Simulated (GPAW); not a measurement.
# EuCo2Ge2: parallel, opposed and spinless runs

Wanted: the moments of EuCo2Ge2 and the energy of each order that was tried.

Method: PBE with U = 6 eV on Eu f; plane waves with GPAW's PAW setups, scalar-relativistic, in GPAW 26.7.0.

This is a report of a sequence of runs, with most program output left out.

## 1. The starting structure

It takes space group I4/mmm (No. 139, tetragonal). The conventional cell has a = 4.040 Å, b = 4.040 Å, c = 10.470 Å, α = 90.00°, β = 90.00°, γ = 90.00°. Nearest to Eu lie 8 Ge at 3.19 Å and 8 Co at 3.31 Å. Nearest to Co lie 4 Ge at 2.35 Å and 4 Co at 2.86 Å and 4 Eu at 3.31 Å. Nearest to Ge lie 4 Co at 2.35 Å and 1 Ge at 2.85 Å and 4 Eu at 3.19 Å. Farther neighbours are not listed.

Coordinates:

```cif
data_structure
_symmetry_space_group_name_H-M 'I4/mmm'
_symmetry_Int_Tables_number 139
_cell_length_a 4.0400
_cell_length_b 4.0400
_cell_length_c 10.4700
_cell_angle_alpha 90.000
_cell_angle_beta 90.000
_cell_angle_gamma 90.000
_cell_volume 170.89
loop_
_atom_site_label
_atom_site_type_symbol
_atom_site_symmetry_multiplicity
_atom_site_Wyckoff_symbol
_atom_site_fract_x
_atom_site_fract_y
_atom_site_fract_z
_atom_site_occupancy
Eu1 Eu 2 a 0.00000 0.00000 0.00000 1
Co1 Co 4 d 0.00000 0.50000 0.25000 1
Ge1 Ge 4 e 0.00000 0.00000 0.36384 1
```

The cell comes from a database of computed structures and need not be the stable phase.

## 2. Run 1 (ferro +++)

The parallel start comes first: it fits the smallest cell, keeps the most symmetry and shows whether parallel moments form. A Hubbard U of customary size acts on the open shell; it was not fitted to this crystal.

order1.py

```python
import json
import numpy as np
from ase import Atoms
from ase.parallel import paropen, parprint
from gpaw import GPAW

atoms = Atoms(['Eu', 'Co', 'Co', 'Ge', 'Ge'],
    cell=[[-2.02, 2.02, 5.235],
         [2.02, -2.02, 5.235],
         [2.02, 2.02, -5.235]],
    scaled_positions=[[0.0, 0.0, 0.0],
         [0.75, 0.25, 0.5],
         [0.25, 0.75, 0.5],
         [0.36384348, 0.36384348, 0.0],
         [0.63615652, 0.63615652, 0.0]],
    pbc=True,
    magmoms=[7.0, 2.0, 2.0, 0.0, 0.0])
atoms.calc = GPAW(mode={'name': 'pw', 'ecut': 700},
    xc='PBE',
    kpts={'size': (10, 10, 10), 'gamma': True},
    occupations={'name': 'fermi-dirac', 'width': 0.05},
    convergence={'density': 1e-05, 'energy': 1e-05},
    maxiter=200,
    setups={'Eu': ':f,6.0'},
    symmetry={'tolerance': 1e-4},
    txt='order1.txt')
e = atoms.get_potential_energy(force_consistent=True)
res = {'free_energy': e, 'energy_sigma0': atoms.get_potential_energy(), 'fermi_energy': atoms.calc.get_fermi_level()}
res['moments'] = atoms.get_magnetic_moments().tolist()
res['total'] = atoms.get_magnetic_moment()
parprint('site moments (muB):', np.round(res['moments'], 3))
parprint(f"total moment: {res['total']:.3f} muB")
parprint(f'free energy: {e:.6f} eV')
atoms.calc.write('order1.gpw')
with paropen('results.json', 'w') as f:
    json.dump(res, f)
```

Command:

```console
> OMP_NUM_THREADS=1 mpirun -n 4 gpaw python order1.py > order1.log
```

The job ended after 8.6 min (4 MPI ranks of Arm Neoverse V1, shared host; peak memory 1.8 GiB).

The program warns that the cell vectors are strongly skewed. A reduced cell would be the safer input.

Spin moment in the augmentation sphere by atom:

```
atom  spin moment in the augmentation sphere (μB)
 Eu1                                         6.75
 Co2                                        -0.01
 Co3                                        -0.01
 Ge4                                        -0.01
 Ge5                                        -0.01
```

Read from the output:

```
magnetization : 7.067 μB
final state   : ferromagnetic
```

The moments seeded on 2 Co atoms fell under 0.15 μB.

After 21 cycles the largest moment stands at 6.75 μB.

## 3. Start 2: antiferro q=(0,0,1/2) +-+-+-

An opposed order shows whether the pairs that it reverses prefer unlike signs.

This order needs a doubled cell of 10 atoms. Its mesh is chosen so that both cells sample the same points.

order2.py

```python
import json
import numpy as np
from ase import Atoms
from ase.parallel import paropen, parprint
from gpaw import GPAW

atoms = Atoms(['Eu', 'Eu', 'Co', 'Co', 'Co', 'Co', 'Ge', 'Ge', 'Ge', 'Ge'],
    cell=[[-2.02, 2.02, 5.235],
         [2.02, -2.02, 5.235],
         [4.04, 4.04, -10.47]],
    scaled_positions=[[0.0, 0.0, 0.0],
         [0.0, 0.0, 0.5],
         [0.75, 0.25, 0.25],
         [0.75, 0.25, 0.75],
         [0.25, 0.75, 0.25],
         [0.25, 0.75, 0.75],
         [0.36384348, 0.36384348, 0.0],
         [0.36384348, 0.36384348, 0.5],
         [0.63615652, 0.63615652, 0.0],
         [0.63615652, 0.63615652, 0.5]],
    pbc=True,
    magmoms=[7.0, -7.0, 2.0, -2.0, 2.0, -2.0, 0.0, 0.0, 0.0, 0.0])
atoms.calc = GPAW(mode={'name': 'pw', 'ecut': 700},
    xc='PBE',
    kpts={'size': (10, 10, 5), 'gamma': True},
    occupations={'name': 'fermi-dirac', 'width': 0.05},
    convergence={'density': 1e-05, 'energy': 1e-05},
    maxiter=200,
    setups={'Eu': ':f,6.0'},
    symmetry={'tolerance': 1e-4},
    txt='order2.txt')
e = atoms.get_potential_energy(force_consistent=True)
res = {'free_energy': e, 'energy_sigma0': atoms.get_potential_energy(), 'fermi_energy': atoms.calc.get_fermi_level()}
res['moments'] = atoms.get_magnetic_moments().tolist()
res['total'] = atoms.get_magnetic_moment()
parprint('site moments (muB):', np.round(res['moments'], 3))
parprint(f"total moment: {res['total']:.3f} muB")
parprint(f'free energy: {e:.6f} eV')
atoms.calc.write('order2.gpw')
with paropen('results.json', 'w') as f:
    json.dump(res, f)
```

Command:

```console
> OMP_NUM_THREADS=1 mpirun -n 4 gpaw python order2.py > order2.log
```

Elapsed: 46 min, on 4 MPI ranks; peak memory 4.2 GiB.

Spin moment in the augmentation sphere by atom:

```
atom  spin moment in the augmentation sphere (μB)
 Eu1                                         6.74
 Eu2                                        -6.74
 Co3                                         0.00
 Co4                                         0.00
 Co5                                         0.00
 Co6                                         0.00
 Ge7                                         0.00
 Ge8                                         0.00
 Ge9                                         0.00
Ge10                                         0.00
```

Read from the output:

- magnetization: 0 μB
- final state: antiferromagnetic

The moments seeded on 4 Co atoms fell under 0.15 μB.

It lies 0.549 meV a seeded atom over the first start, and its largest moment is 6.74 μB against 6.75 μB.

## 4. Start 3: no spin polarisation

A run without seeds gives the energy of the state without moments.

nospin.py

```python
import json
import numpy as np
from ase import Atoms
from ase.parallel import paropen, parprint
from gpaw import GPAW

atoms = Atoms(['Eu', 'Co', 'Co', 'Ge', 'Ge'],
    cell=[[-2.02, 2.02, 5.235],
         [2.02, -2.02, 5.235],
         [2.02, 2.02, -5.235]],
    scaled_positions=[[0.0, 0.0, 0.0],
         [0.75, 0.25, 0.5],
         [0.25, 0.75, 0.5],
         [0.36384348, 0.36384348, 0.0],
         [0.63615652, 0.63615652, 0.0]],
    pbc=True)
atoms.calc = GPAW(mode={'name': 'pw', 'ecut': 700},
    xc='PBE',
    kpts={'size': (10, 10, 10), 'gamma': True},
    occupations={'name': 'fermi-dirac', 'width': 0.05},
    convergence={'density': 1e-05, 'energy': 1e-05},
    maxiter=200,
    setups={'Eu': ':f,6.0'},
    symmetry={'tolerance': 1e-4},
    txt='nospin.txt')
e = atoms.get_potential_energy(force_consistent=True)
res = {'free_energy': e, 'energy_sigma0': atoms.get_potential_energy(), 'fermi_energy': atoms.calc.get_fermi_level()}
parprint(f'free energy: {e:.6f} eV')
atoms.calc.write('nospin.gpw')
with paropen('results.json', 'w') as f:
    json.dump(res, f)
```

Command:

```console
> OMP_NUM_THREADS=1 mpirun -n 4 gpaw python nospin.py > nospin.log
```

The job ended after 4.6 min (4 MPI ranks; peak memory 1.5 GiB; 18 min of CPU time).

This step gave:

* final state: non-magnetic (no spin polarisation)

It lies 3724 meV a seeded atom over the first start.

## 5. Ranking

These are free energies at a smearing of 0.05 eV, so its entropy term is in the differences. They are divided by the number of seeded atoms, so that cells of unlike size compare. Wavevectors q in the names are fractions of the reciprocal vectors of the first run's cell.

Orders:

```
                       start        final state  typed order kept  energy over the lowest (meV a seeded atom)  largest site moment (μB)  net moment (μB a primitive cell)  mesh matched  CPU time (s)
                   ferro +++      ferromagnetic                no                                           0                     6.747                             7.067           yes          2057
antiferro q=(0,0,1/2) +-+-+-  antiferromagnetic                no                                      0.5495                     6.743                           6.78e-5           yes         10940
        no spin polarisation       non-magnetic                 -                                        3724                         0                                 0           yes          1101
```

## 6. Results

- lowest state found: ferromagnetic (typed ferro +++)
- largest site moment: 6.75 μB
- next state: antiferromagnetic, 0.549 meV a seeded atom higher
- run without spin seeds, over the lowest: 3724 meV a seeded atom

In words: The lowest state found is ferromagnetic, reached from the start ferro +++, with moments up to 6.75 μB. The two lowest states lie so close that the mesh, the functional or spin–orbit coupling could swap them. The divisor counts seeded atoms that end without a moment (2 of 3 in the lowest run); counted by the atoms that keep one, the energies are 3 times larger. Under a U a spinless open shell is left with part-filled orbitals, which the U penalises, so its energy is no clean measure of what the moments gain. This is the lowest of 3 finished starts, no proof of the ground state. The f shell is half filled, so the spin-only picture is fair.

[Logs and program files are shortened in this print: banners, set-up blocks, solver, clock and traceback lines can be left out without a mark of their own.]

[Logs are printed without paths, hosts, clocks, repeated set-up lines and the standing remarks that a program may print on its own settings, such as how far it seeks lower states.]

[Hosts, paths, dates, database ids (printed as entryN), source tags and the programs' standing remarks are cut or masked in the printed files.]

[Where a cell is said to come from a database of computed structures, the database is the Materials Project.]
